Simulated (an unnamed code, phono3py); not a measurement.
# TePb: lattice thermal conductivity, RTA xx against temperature, fitted and tested on a withheld row

System: TePb, 1 Te and 1 Pb in the cell, space group Fm-3m. Cell as run: a = 4.511, b = 4.511, c = 4.511 Å, angles 60.0, 60.0, 60.0°, 2 atoms. From the study “TePb (Fm-3m): lattice thermal conductivity”.

Method: DFT LDA, scalar-relativistic, plane waves, PAW (unnamed code). Settings shared by all rows: cutoff 420 eV, 6×6×6 k-mesh, fixed occupations, third order supercell 3×3×3, pair cutoff 4.661 Å, distances inside cutoff 2, atoms in the supercell 54, q-mesh of the transport sums 17×17×17, isotopes natural, dipole term asked on, 6×6×6 q-mesh. The program's warnings: rigid motions undeclared. A measured thermal conductivity near room temperature is 2.4 W/m/K (arxiv:2001.07070); the calculated 4.62 W/m/K differs by +92 %. The relaxed cell is 4 % smaller in volume than the database cell, which stiffens most phonons and usually raises κ; no run here tested that. Four-phonon, defect and boundary scattering, which are left out, would lower the calculated value; thermal expansion is left out too. The conductivities include the coherence part between close branches; the shares for grains, isotopes, branches and paths are of the relaxation-time populations alone.

Results; the value marked ? is withheld:

```csv
temperature (K),"lattice thermal conductivity, RTA xx (W/m/K)"
100,11.530
150,7.685
200,5.785
300,3.892
400,2.948
500,?
600,2.009
800,1.543
```

Choose a law, fit it, and give the withheld lattice thermal conductivity, RTA xx (temperature = 500 K).

**Law.** When phonons scatter mainly on other phonons, their number grows with T and κ falls roughly as 1/T at high temperature, a straight line of ln κ against ln T. Only rows from 300 K up are used. In symbols, ln κ = c0 + c1 ln T, with lattice thermal conductivity, RTA xx in W/m/K.

**Fit.** Least squares on 4 rows: the means are 6.1942 for ln T and 0.892825 for ln κ; the sums about the means are Sxx = 0.563159 and Sxy = -0.531454. So c1 = Sxy/Sxx = -0.9437 and c0 = 0.892825 − c1 × 6.1942 = 6.7383.

```csv
temperature (K),ln T,ln κ,computed,fit,computed − fit
300,5.7038,1.3589,3.892,3.8792,0.0128
400,5.9915,1.0811,2.948,2.9568,-0.0088
600,6.3969,0.6976,2.009,2.0169,-0.0079
800,6.6846,0.4337,1.543,1.5373,0.0057
```

The exponent is c1 = -0.944, against −1 for the simple law.

**Prediction.** At temperature = 500 K, ln T = 6.2146, the fit gives ln κ = 0.8736, so the law predicts 2.3955 W/m/K. The computed value is 2.384 W/m/K, 0.0115 below the prediction (0.5 % of it). The row lies between fitted rows, so this is an interpolation.

Run time: 39 min on 16 threads of Arm Neoverse V2, shared host (unnamed code, finite-displacement phonons and thermal conductivity, LDA, TePb, 2 atoms in the unit cell, k-mesh 6×6×6, cutoff 420 eV, q-mesh 6×6×6, third-order supercell 3×3×3, dense mesh 17×17×17).

[Logs are printed without paths, hosts, clocks, repeated set-up lines and the standing remarks that a program may print on its own settings, such as how far it seeks lower states.]

[Hosts, paths, dates, database ids (printed as entryN), source tags and the programs' standing remarks are cut or masked in the printed files.]

[A step with changed settings may run another functional than the one named; its input shows which.]
